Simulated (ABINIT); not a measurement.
## Quasiparticle gap of RbCdF3 (Pm-3m) in ABINIT

Aim: the G0W0 gap of RbCdF3 (Pm-3m) on LDA, step by step.

Program: ABINIT 10.8.3. Level of theory: LDA and many-body steps on it, plane waves. Results are calculated unless marked as measured.

Most raw output is cut from this account.

### Step 1. Set-up

Symmetry: Pm-3m, No. 221, cubic system. The conventional cell has a = 4.425 Å, b = 4.425 Å, c = 4.425 Å, α = 90.00°, β = 90.00°, γ = 90.00°. Rb has 12 F at 3.13 Å nearest. Nearest to Cd lie 6 F at 2.21 Å. F has 2 Cd at 2.21 Å and 4 Rb at 3.13 Å nearest. Farther neighbours and most contacts between anions are not listed.

The cell and positions are those that the Materials Project relaxed with its own functionals (PBE, PBE+U or r2SCAN), kept fixed.

### Step 2. Ground state

This step: ABINIT 10.8.3; DFT, LDA, plane waves, norm-conserving pseudopotentials.

The ground-state density comes first.

Input file run.abi:

```
acell 3*1.0 Angstrom
rprim 
  4.424980730000 0.000000000000 0.000000000000
  0.000000000000 4.424980730000 0.000000000000
  0.000000000000 0.000000000000 4.424980730000
ntypat 3
znucl 37 48 9
natom 5
typat 1 2 3 3 3
xred 
  0.000000000000 0.000000000000 0.000000000000
  0.500000000000 0.500000000000 0.500000000000
  0.000000000000 0.500000000000 0.500000000000
  0.500000000000 0.000000000000 0.500000000000
  0.500000000000 0.500000000000 0.000000000000
pp_dirpath "pseudos"
pseudos "Rb.upf, Cd.upf, F.upf"
ecut 47
ngkpt 6 6 6
nshiftk 1
shiftk 0 0 0
kptopt 1
chksymbreak 0
nband 31
occopt 1
tolvrs 1e-10
nstep 60
prtwf 0
optforces 0
optstress 0
indata_prefix "in"
outdata_prefix "out"
tmpdata_prefix "tmp"
```

Launch:

```sh
> OMP_NUM_THREADS=1 mpirun -n 8 abinit run.abi > log
```

Run time: 60 s. Hardware: 8 MPI ranks of Arm Neoverse V1, shared host; peak memory 0.81 GiB; 8 min of CPU time.

This step gave:

```
total energy               : -7518.8605 eV
gap                        : 2.920 eV
k of the valence top       : 0.5, 0.5, 0.5
k of the conduction bottom : 0, 0, 0
least direct gap           : 4.460 eV
```

The gap is indirect, with the least direct gap 1.54 eV higher.

### Step 3. Bands along the symmetry lines

Levels along a band path, at the cheap level, show where the edges lie and whether the meshes to come will hold them.

Input file run.abi:

```
acell 3*1.0 Angstrom
rprim 
  4.424980730000 0.000000000000 0.000000000000
  0.000000000000 4.424980730000 0.000000000000
  0.000000000000 0.000000000000 4.424980730000
ntypat 3
znucl 37 48 9
natom 5
typat 1 2 3 3 3
xred 
  0.000000000000 0.000000000000 0.000000000000
  0.500000000000 0.500000000000 0.500000000000
  0.000000000000 0.500000000000 0.500000000000
  0.500000000000 0.000000000000 0.500000000000
  0.500000000000 0.500000000000 0.000000000000
pp_dirpath "pseudos"
pseudos "Rb.upf, Cd.upf, F.upf"
ecut 47
iscf -2
irdden 1
kptopt 0
nkpt 50
kpt 
  0.00000000 0.00000000 0.00000000
  0.00000000 0.06250000 0.00000000
  0.00000000 0.12500000 0.00000000
  0.00000000 0.18750000 0.00000000
  0.00000000 0.25000000 0.00000000
  0.00000000 0.31250000 0.00000000
  0.00000000 0.37500000 0.00000000
  0.00000000 0.43750000 0.00000000
  0.00000000 0.50000000 0.00000000
  0.06250000 0.50000000 0.00000000
  0.12500000 0.50000000 0.00000000
  0.18750000 0.50000000 0.00000000
  0.25000000 0.50000000 0.00000000
  0.31250000 0.50000000 0.00000000
  0.37500000 0.50000000 0.00000000
  0.43750000 0.50000000 0.00000000
  0.50000000 0.50000000 0.00000000
  0.43750000 0.43750000 0.00000000
  0.37500000 0.37500000 0.00000000
  0.31250000 0.31250000 0.00000000
  0.25000000 0.25000000 0.00000000
  0.18750000 0.18750000 0.00000000
  0.12500000 0.12500000 0.00000000
  0.06250000 0.06250000 0.00000000
  0.00000000 0.00000000 0.00000000
  0.06250000 0.06250000 0.06250000
  0.12500000 0.12500000 0.12500000
  0.18750000 0.18750000 0.18750000
  0.25000000 0.25000000 0.25000000
  0.31250000 0.31250000 0.31250000
  0.37500000 0.37500000 0.37500000
  0.43750000 0.43750000 0.43750000
  0.50000000 0.50000000 0.50000000
  0.43750000 0.50000000 0.43750000
  0.37500000 0.50000000 0.37500000
  0.31250000 0.50000000 0.31250000
  0.25000000 0.50000000 0.25000000
  0.18750000 0.50000000 0.18750000
  0.12500000 0.50000000 0.12500000
  0.06250000 0.50000000 0.06250000
  0.00000000 0.50000000 0.00000000
  0.50000000 0.50000000 0.50000000
  0.50000000 0.50000000 0.43750000
  0.50000000 0.50000000 0.37500000
  0.50000000 0.50000000 0.31250000
  0.50000000 0.50000000 0.25000000
  0.50000000 0.50000000 0.18750000
  0.50000000 0.50000000 0.12500000
  0.50000000 0.50000000 0.06250000
  0.50000000 0.50000000 0.00000000
istwfk *1
nband 32
nbdbuf 2
tolwfr 1e-08
nstep 40
prtwf 0
prtvol 0
indata_prefix "in"
outdata_prefix "out"
tmpdata_prefix "tmp"
```

Wall time 85 s (8 MPI ranks); peak memory 0.8 GiB; 11 min of CPU time.

Numbers from this step:

- gap: 2.920 eV
- k of the valence top: 0.5, 0.5, 0.5
- k of the conduction bottom: 0, 0, 0
- least direct gap: 4.460 eV

The gap is 2.920 eV, as in the run before at this level.

Electronic bands along the path, in eV, zero at the top of the highest filled band:

```
    point  band 22  band 23  band 24  band 25  band 26  band 27  band 28  band 29
        Γ    -1.67    -1.54    -1.54    -1.54     2.92     7.97     7.97     8.71
  halfway    -1.66    -1.66    -1.51    -1.51     3.93     7.94     8.36     9.31
        X    -1.69    -1.69    -1.44    -1.44     5.48     6.95     8.80    10.00
  halfway    -1.62    -1.49    -1.38    -0.66     5.92     7.55     9.26     9.49
        M    -1.55    -1.55    -1.26     0.00     6.60     8.89     8.89     8.92
  halfway    -1.60    -1.54    -1.54    -1.03     4.68     8.25     8.78     9.30
        Γ    -1.67    -1.54    -1.54    -1.54     2.92     7.97     7.97     8.71
  halfway    -1.68    -1.46    -1.06    -1.06     5.24     8.76     8.76     9.06
        R    -1.25    -1.25     0.00     0.00     7.41     7.41     7.41     8.42
  halfway    -1.45    -1.36    -1.12    -0.52     6.26     7.79     8.66     9.83
        X    -1.69    -1.69    -1.44    -1.44     5.48     6.95     8.80    10.00
jump to R    -1.25    -1.25     0.00     0.00     7.41     7.41     7.41     8.42
  halfway    -1.43    -1.26    -0.95     0.00     6.86     8.02     8.02     9.54
        M    -1.55    -1.55    -1.26     0.00     6.60     8.89     8.89     8.92
```

### Step 4. Empty states on the mesh, 2×2×2 mesh, 90 bands

The sums over transitions need many empty states on a uniform mesh; this step solves for them.

Input file run.abi:

```
acell 3*1.0 Angstrom
rprim 
  4.424980730000 0.000000000000 0.000000000000
  0.000000000000 4.424980730000 0.000000000000
  0.000000000000 0.000000000000 4.424980730000
ntypat 3
znucl 37 48 9
natom 5
typat 1 2 3 3 3
xred 
  0.000000000000 0.000000000000 0.000000000000
  0.500000000000 0.500000000000 0.500000000000
  0.000000000000 0.500000000000 0.500000000000
  0.500000000000 0.000000000000 0.500000000000
  0.500000000000 0.500000000000 0.000000000000
pp_dirpath "pseudos"
pseudos "Rb.upf, Cd.upf, F.upf"
ecut 47
ngkpt 2 2 2
nshiftk 1
shiftk 0 0 0
kptopt 1
chksymbreak 0
iscf -2
irdden 1
istwfk *1
nband 90
nbdbuf 8
tolwfr 1e-09
nstep 60
prtvol 0
indata_prefix "in"
outdata_prefix "out"
tmpdata_prefix "tmp"
```

Run time: 39 s. Hardware: 8 MPI ranks; peak memory 0.63 GiB.

Numbers from this step:

```yaml
gap: 2.920 eV
k_of_the_valence_top: 0.5, 0.5, 0.5
k_of_the_conduction_bottom: 0, 0, 0
least_direct_gap: 4.460 eV
k_points_computed: 4
lowest_point_of_the_top_converged_band_above_the_valence_top: 40.76 eV
```

On this mesh the gap is 2.920 eV.

### Step 5. Screening, 2×2×2 mesh, 82 bands, screening to 106.1 eV

The RPA dielectric matrix is built and inverted for each q.

This step: RPA screening on LDA, plane waves, norm-conserving pseudopotentials.

run.abi: that of step 4 with these lines changed.

```diff
@@ -23,10 +23,11 @@
 chksymbreak 0
-iscf -2
-irdden 1
 istwfk *1
-nband 90
-nbdbuf 8
-tolwfr 1e-09
-nstep 60
-prtvol 0
+occopt 1
+irdwfk 1
+optdriver 3
+nband 82
+ecuteps 3.9
+inclvkb 2
+awtr 1
+symchi 1
 indata_prefix "in"
```

The job ended after 12 s (8 MPI ranks; peak memory 1.8 GiB).

Numbers from this step:

| Quantity | Value |
| --- | --- |
| ε∞ with local fields, on this mesh, along the program's q direction | 2.419 |
| the same without local fields | 2.574 |
| plasma frequency | 28.21 eV |
| plane waves in the screening matrix | 203 |

Local fields lower ε∞ by 6 %. On a Γ-centred mesh this coarse the value itself is usually too large, while a short band sum pulls it down.

### Step 6. Self-energy, 2×2×2 mesh, 82 bands, screening to 106.1 eV

The self-energy is evaluated for the states that the input lists, and the levels follow from it, in one-shot runs by the linearised quasiparticle equation.

This step: G0W0 on LDA, plane waves, norm-conserving pseudopotentials.

run.abi: that of step 5 with these lines changed.

```diff
@@ -26,8 +26,17 @@
 irdwfk 1
-optdriver 3
+optdriver 4
 nband 82
+gwcalctyp 0
+ecutsigx 47
+symsigma 1
+nkptgw 2
+kptgw 
+  0.5000000000 0.5000000000 0.5000000000
+  0.0000000000 0.0000000000 0.0000000000
+bdgw 
+  24 28
+  23 28
 ecuteps 3.9
-inclvkb 2
-awtr 1
-symchi 1
+irdscr 1
+ppmodel 1
 indata_prefix "in"
```

Elapsed: 5.7 s, on 8 MPI ranks; peak memory 0.5 GiB; 44 s of CPU time.

This step gave:

* G0W0 gap on the points computed: 6.325 eV
* starting gap on the mesh: 2.920 eV
* k of the valence top: 0.5, 0.5, 0.5
* k of the conduction bottom: 0, 0, 0
* Z at the valence top: 0.814
* Z at the conduction bottom: 0.875
* least direct G0W0 gap on the computed points: 8.102 eV

The gap on the mesh goes from 2.92 eV to 6.33 eV, a correction of +3.41 eV.

Limits: finite bands, cutoff and mesh; d shell near the gap, gap tends to lie low; no spin-orbit coupling; coarse k mesh. v1 is the top filled band, c1 the lowest empty one. Levels before and after the correction, in eV, zero at the valence-band top of each column:

```
           conduction bottom  valence top
Kohn-Sham               2.92         0.00
     G0W0               6.33         0.00
```

```
                         level  energy (eV)
Kohn-Sham  (0.5 0.5 0.5) v2-v1        0.000
Kohn-Sham  (0.5 0.5 0.5) c1-c3        7.414
Kohn-Sham              Γ v3-v1       -1.540
Kohn-Sham                 Γ c1        2.920
Kohn-Sham              Γ c2-c3        7.967
     G0W0  (0.5 0.5 0.5) v2-v1        0.000
     G0W0  (0.5 0.5 0.5) c1-c3       10.861
     G0W0              Γ v3-v1       -1.777
     G0W0                 Γ c1        6.325
     G0W0              Γ c2-c3       11.276
```

### Step 7. Where the time went

Times are wall times on 8 MPI ranks of Arm Neoverse V1, shared host, good to a factor of about two.

```
                          step   time  share  memory (GiB)
                  ground state   60 s   30 %          0.81
bands along the symmetry lines   85 s   42 %           0.8
      empty states on the mesh   39 s   19 %          0.63
                     screening   12 s    6 %           1.8
                   self-energy  5.7 s    3 %           0.5
```

### Step 8. Outcome

```json
{
  "LDA gap": "2.92 eV, indirect",
  "G0W0 gap on the mesh": "6.33 eV",
  "GW settings": "2×2×2 mesh, 82 bands, screening to 106.1 eV, Godby-Needs plasmon pole",
  "known limits": "not at the basis limit; d shell near the gap, gap tends to lie low; no spin-orbit coupling; coarse k mesh"
}
```

G0W0 moves the gap on the mesh from 2.92 eV to 6.33 eV (+3.41 eV), with Z of 0.81 and 0.88 at the edges. Local fields lower the RPA ε∞ on this mesh from 2.57 to 2.42; a Γ-centred mesh this coarse tends to raise both, most where the direct gap is narrow, while a short band sum lowers them. Only 2 of the mesh's irreducible points were corrected, so a valley elsewhere could overtake. Bands and cutoff are finite, so the gap is not at the basis limit. The miss can reach some tenths of an eV and take either sign; the mesh is an error of its own. In the G0W0 run levels were corrected at 2 k points alone, so a gap called «on the mesh» is the least over those, and an edge elsewhere would be missed. The 2×2×2 mesh is coarse for this cell, which bears on the long-range parts of exchange and screening. This is the ideal cubic cell; many perovskites, halides above all, are cubic only on average, and local tilts or off-centring can widen the gap. A d shell, filled or nearly so, lies near the gap. One-shot GW converges very slowly in bands there, not always from below, and on a semilocal start the gap tends to come out low; starts rich in exact exchange can overshoot instead. The many-body steps are scalar-relativistic: spin-orbit coupling is not in them.

[Paths, hosts, dates, memory and timing lines, banners, echoed tables and standing remarks are left out of the program output.]

[Logs are printed without paths, hosts, clocks, repeated set-up lines and the standing remarks that a program may print on its own settings, such as how far it seeks lower states.]

[Runs of the session that timed out or met a known fault of the program may be left out.]

[Hosts, paths, dates, database ids (printed as entryN), source tags and the programs' standing remarks are cut or masked in the printed files.]

[G0W0 gaps are taken among the corrected bands and points alone; a level outside them can change the order at an edge.]

[Where the unnamed code stands beside ABINIT at settings called matched, ABINIT's density can come from a denser mesh and the files from another edition; pairs whose starting gaps differed by over 0.03 eV were left out, so agreement reads better than it is.]
